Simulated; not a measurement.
# Monolayer GeS, strain -3 %: surface electronic structure, part 3 of 3

How far below the vacuum do the levels of monolayer GeS, strain -3 % lie, and where along the normal do they sit?

DFT, PBEsol, plane-wave PAW, scalar-relativistic; PAW set soft_1.

So far: Set-up; The crystal that the slab is cut from; Relaxation; Layer-resolved bands, DOS and potential.

## Step 4: Layer-resolved bands, DOS and potential (continued)

The intensity has structure finer than the step of the table below, so its rows give means over 1 eV, whole bins alone (the curve runs from -26.3 to 1.41 eV). Peaks (eV: height): Ge K-beta valence -13.1: 33.8, -3.7: 100.0; Ge K-beta valence, E along x -13.0: 38.0, -3.7: 103; Ge K-beta valence, E along y -13.3: 35.2, -3.8: 99.1; Ge K-beta valence, E along z -13.2: 28.5, -1.3: 114; Ge L3-N1 -8.2: 99.9, -1.1: 41.0.

Shapes are the site's partial DOS without matrix elements, which overweights lines from ligand s bands. Intensity against emission energy less the core level's binding energy, zero at the valence-band maximum; means over each step; 7 of 10 lines; values in % of the unpolarised maximum:

| emission energy less the core level's binding energy (eV) | Ge K-beta valence | Ge K-beta valence, E along x | Ge K-beta valence, E along y | Ge K-beta valence, E along z | Ge L3-N1 | S K-beta | S K-beta, E along x |
| --- | --- | --- | --- | --- | --- | --- | --- |
| -25 | 0.949 | 0.969 | 0.983 | 0.895 | 0.276 | 0.400 | 0.403 |
| -24 | 1.08 | 1.11 | 1.12 | 1.02 | 0.318 | 0.501 | 0.506 |
| -23 | 1.20 | 1.22 | 1.25 | 1.14 | 0.366 | 0.269 | 0.270 |
| -22 | 1.38 | 1.40 | 1.44 | 1.31 | 0.431 | 0.223 | 0.224 |
| -21 | 1.65 | 1.66 | 1.72 | 1.56 | 0.520 | 0.230 | 0.231 |
| -20 | 2.03 | 2.05 | 2.12 | 1.92 | 0.646 | 0.255 | 0.255 |
| -19 | 2.60 | 2.62 | 2.71 | 2.46 | 0.835 | 0.292 | 0.292 |
| -18 | 3.52 | 3.54 | 3.68 | 3.34 | 1.15 | 0.345 | 0.345 |
| -17 | 5.19 | 5.19 | 5.42 | 4.97 | 1.77 | 0.427 | 0.426 |
| -16 | 8.73 | 8.59 | 9.11 | 8.48 | 3.49 | 0.585 | 0.574 |
| -15 | 16.5 | 16.2 | 17.4 | 15.9 | 9.89 | 1.10 | 1.04 |
| -14 | 27.7 | 28.8 | 29.7 | 24.7 | 16.8 | 2.04 | 2.03 |
| -13 | 32.8 | 36.9 | 33.7 | 27.7 | 15.7 | 2.25 | 2.25 |
| -12 | 23.2 | 27.3 | 22.6 | 19.6 | 8.51 | 1.66 | 1.68 |
| -11 | 13.9 | 15.8 | 14.1 | 11.9 | 7.13 | 1.97 | 2.07 |
| -10 | 11.8 | 12.7 | 12.7 | 10.1 | 13.6 | 3.77 | 4.06 |
| -9 | 14.6 | 15.2 | 16.6 | 12.0 | 50.7 | 14.5 | 16.0 |
| -8 | 19.7 | 20.7 | 22.8 | 15.6 | 90.0 | 28.2 | 30.9 |
| -7 | 25.2 | 26.8 | 28.8 | 20.0 | 46.6 | 17.5 | 18.4 |
| -6 | 41.3 | 45.9 | 46.5 | 31.5 | 25.3 | 20.2 | 21.0 |
| -5 | 72.2 | 79.3 | 77.4 | 60.0 | 19.3 | 46.9 | 50.1 |
| -4 | 96.7 | 100 | 97.1 | 92.5 | 17.2 | 82.3 | 74.3 |
| -3 | 96.4 | 95.5 | 96.3 | 97.3 | 14.3 | 93.0 | 89.5 |
| -2 | 89.0 | 69.8 | 91.2 | 106 | 26.4 | 81.7 | 87.5 |
| -1 | 76.6 | 43.2 | 77.3 | 109 | 39.1 | 60.8 | 57.3 |
| 0 | 45.3 | 23.2 | 43.9 | 68.7 | 18.4 | 27.0 | 16.2 |

Sums over each group's atoms; left-over states aren't shared out by site. Site centres, by row:

| group | element | shell | occupied states | centre of occupied part (eV) | centre up to the window's top (eV) |
| --- | --- | --- | --- | --- | --- |
| layer 1 | Ge | 4s | 1.835 | -6.813 | -6.244 |
| layer 1 | Ge | 4p | 1.964 | -4.911 | 0.1099 |
| layer 1 | Ge | 3d | 9.998 | -24.32 | -24.32 |
| layer 1 | S | 3s | 1.704 | -11.88 | -10.04 |
| layer 1 | S | 3p | 4.398 | -3.634 | -2.211 |
| layer 2 | S | 3s | 1.704 | -11.88 | -10.04 |
| layer 2 | S | 3p | 4.398 | -3.634 | -2.211 |
| layer 2 | Ge | 4s | 1.835 | -6.813 | -6.244 |
| layer 2 | Ge | 4p | 1.964 | -4.911 | 0.1099 |
| layer 2 | Ge | 3d | 9.998 | -24.32 | -24.32 |

Table of broadened DOS, unweighted empty DOS by E, zero at the valence-band maximum; read off at these points:

| E (eV) | broadened DOS, unweighted empty DOS (states/eV/cell) |
| --- | --- |
| -0.94 | 0 |
| -0.74 | 0 |
| -0.54 | 0 |
| -0.34 | 0 |
| -0.24 | 0 |
| -0.04 | 0 |
| 0.16 | 1.1e-5 |
| 0.36 | 3.8e-4 |
| 0.56 | 0.00602 |
| 0.76 | 0.0476 |
| 0.96 | 0.197 |
| 1.06 | 0.325 |
| 1.26 | 0.675 |
| 1.46 | 1.12 |
| 1.66 | 1.49 |
| 1.86 | 1.74 |
| 2.06 | 2.16 |
| 2.26 | 2.65 |
| 2.46 | 2.82 |
| 2.56 | 2.79 |
| 2.76 | 2.71 |
| 2.96 | 2.78 |
| 3.16 | 3.31 |
| 3.36 | 3.87 |
| 3.56 | 3.53 |
| 3.76 | 2.62 |
| 3.86 | 2.35 |
| 4.06 | 2.60 |
| 4.26 | 3.40 |
| 4.46 | 3.79 |

Recipe: projected DOS times atomic cross section and asymmetry factor (unpolarised light, 45° from the beam), occupied states only, Fermi edge at 20 K, a Lorentzian width of 0.1 eV growing by 0.03 eV per eV of binding energy, and a resolution of 0.35 eV. Each atom is damped by exp[−depth/(λ cos θ)], θ = 60° from the normal, λ from the universal curve. Curves are cut 10 eV under the photon energy, above any shell that the free atom's threshold puts out of reach, or at the lower edge of the window: 11.2 eV at 21.2 eV, 26.3 eV at 60 eV, 26.3 eV at 1253.6 eV, 26.3 eV at 1486.7 eV and 26.3 eV at 5414.7 eV. Matrix elements of the solid and inelastic losses aren't modelled, nor non-dipole terms, which matter above 3 keV.

How the area divides among the shells (%):

| shell | 21.2 eV | 60 eV | 1253.6 eV | 1486.7 eV | 5414.7 eV |
| --- | --- | --- | --- | --- | --- |
| Ge 4s | 0.1 | 1.8 | 4.1 | 5.1 | 24.4 |
| Ge 4p | 20.3 | 0.8 | 2.4 | 2.8 | 6.5 |
| Ge 3d | 0.0 | 81.2 | 83.7 | 81.1 | 46.0 |
| S 3s | 0.0 | 4.2 | 5.2 | 6.2 | 18.3 |
| S 3p | 79.6 | 11.9 | 4.6 | 4.8 | 4.8 |

Cross sections used, in Mb an electron:

| shell | 21.2 eV | 60 eV | 1253.6 eV | 1486.7 eV | 5414.7 eV |
| --- | --- | --- | --- | --- | --- |
| Ge 4s | 0.0022 | 0.075 | 0.0010 | 7.4e-4 | 5.4e-5 |
| Ge 4p | 0.73 | 0.023 | 5.3e-4 | 3.6e-4 | 1.2e-5 |
| Ge 3d | - | 0.46 | 0.0034 | 0.0019 | 1.5e-5 |
| S 3s | - | 0.19 | 0.0014 | 9.8e-4 | 4.3e-5 |
| S 3p | 1.1 | 0.18 | 4.3e-4 | 2.5e-4 | 3.5e-6 |

Regions along c: top from 10.1 to 14.1 Å, middle from 8.2 to 9.4 Å. The top region's edge passes close to a layer, so the weights are only a guide.

States with weight above 0.08 nearest the zero at X of the zone, within the window kept, -7.4 to 3.6 eV (levels that the program groups as degenerate share a row):

| E (eV) | weight, total | weight, top | weight, middle |
| --- | --- | --- | --- |
| -3.45 | 2.00 | 0.42 | 0.58 |
| -2.56 | 2.00 | 0.43 | 0.47 |
| -1.19 | 2.00 | 0.54 | 0.39 |
| 1.53 | 2.00 | 0.55 | 0.23 |
| 2.26 | 2.00 | 0.49 | 0.28 |
| 3.50 | 2.00 | 0.59 | 0.28 |

States with weight above 0.08 nearest the zero at Γ of the zone, within the window kept, -7.4 to 3.6 eV (levels that the program groups as degenerate share a row):

| E (eV) | weight, total | weight, top | weight, middle |
| --- | --- | --- | --- |
| -5.05 | 1.00 | 0.27 | 0.29 |
| -4.60 | 1.00 | 0.32 | 0.10 |
| -4.24 | 1.00 | 0.18 | 0.25 |
| -3.25 | 1.00 | 0.17 | 0.22 |
| -2.27 | 1.00 | 0.26 | 0.08 |
| -1.77 | 1.00 | 0.22 | 0.10 |
| -0.22 | 1.00 | 0.33 | 0.21 |
| 1.21 | 1.00 | 0.33 | 0.14 |
| 2.82 | 1.00 | 0.18 | 0.25 |

States with weight above 0.08 nearest the zero at Y of the zone, within the window kept, -7.4 to 3.6 eV (levels that the program groups as degenerate share a row):

| E (eV) | weight, total | weight, top | weight, middle |
| --- | --- | --- | --- |
| -3.06 | 2.00 | 0.59 | 0.58 |
| -2.14 | 2.00 | 0.35 | 0.36 |
| -0.33 | 2.00 | 0.43 | 0.46 |
| 2.36 | 2.00 | 0.56 | 0.21 |
| 3.38 | 2.00 | 0.59 | 0.28 |
| 3.42 | 2.00 | 0.49 | 0.27 |

States with weight above 0.08 nearest the zero at S of the zone, within the window kept, -7.4 to 3.6 eV (levels that the program groups as degenerate share a row):

| E (eV) | weight, total | weight, top | weight, middle |
| --- | --- | --- | --- |
| -5.17 | 2.00 | 0.42 | 0.43 |
| -4.27 | 2.00 | 0.48 | 0.31 |
| -1.75 | 2.00 | 0.66 | 0.40 |
| 3.33 | 2.00 | 0.60 | 0.42 |

The largest force component on a free atom is 0.062 eV/Å. The relaxation held a dispersion term that this run leaves out, so the two needn't agree; the term doesn't enter the levels.

## Step 5: What came out

```yaml
ionisation_potential: 4.53 eV
electron_affinity_kohn_sham: 3.49 eV
```

In words: The valence top of monolayer GeS, strain -3 % lies 4.53 eV below the vacuum and the lowest empty level 3.49 eV. The gap on the path is indirect, from a point between Γ and Y to a point between X and Γ. At 21.2 eV the valence spectrum has its highest listed peaks within 10.8 eV at 0.7 eV (S 3p), 1.3 eV (S 3p), 1.7 eV (S 3p), 2.8 eV (S 3p) and 4.0 eV (S 3p). At 1486.7 eV the valence spectrum has its highest listed peaks within 13 eV at 0.7 eV (mixed, S 3p leading), 1.3 eV (mixed, Ge 4s leading), 4.0 eV (S 3p), 8.3 eV (Ge 4s) and 12.8 eV (S 3s), and the deeper Ge 3d line at 24.4 eV is higher still (without the spin–orbit splitting that a measurement shows). The shell named is the one with most of the intensity, cross sections included, not always the one with most states there. In the main run, from 1486.7 eV towards hard X-rays the Ge 4s share grows by 19 points, as its cross section falls more slowly with photon energy than those of the shells it gains on. The strain counts from the parent's lattice, not from this functional's own. Where the k-mesh misses a band edge that the path finds, ionisation potential and affinity are moved to the path's edges (step: bands). Semilocal functionals put filled localised shells such as Ge 3d too near the top of the filled states. The affinity uses the Kohn–Sham gap, which is too small, so the true affinity is lower and the true ionisation potential usually higher.

Run times and hardware (GeS, cutoff 420 eV), all on 4 threads of Intel Xeon at 2.50GHz (Skylake/Cascade Lake), shared host:

| run | level | atoms | k-mesh | dense mesh | wall time |
| --- | --- | --- | --- | --- | --- |
| SCF and DOS | PBEsol | 8 | 4×8×6 | 4×12×10 | 38 s |
| relaxation of atoms | PBEsol+D3(BJ) | 4 | 6×6×1 | – | 19 s |
| SCF, states at listed k-points and DOS | PBEsol | 4 | 8×6×1 | – | 21 s |

[Logs are printed without paths, hosts, clocks, repeated set-up lines and the standing remarks that a program may print on its own settings, such as how far it seeks lower states.]

[Hosts, paths, dates, database ids (printed as entryN), source tags and the programs' standing remarks are cut or masked in the printed files.]

[Maps of the electrostatic potential energy from the program leave out the sawtooth potential of an applied field or a dipole correction, so their vacuum need not be flat; work functions include it.]
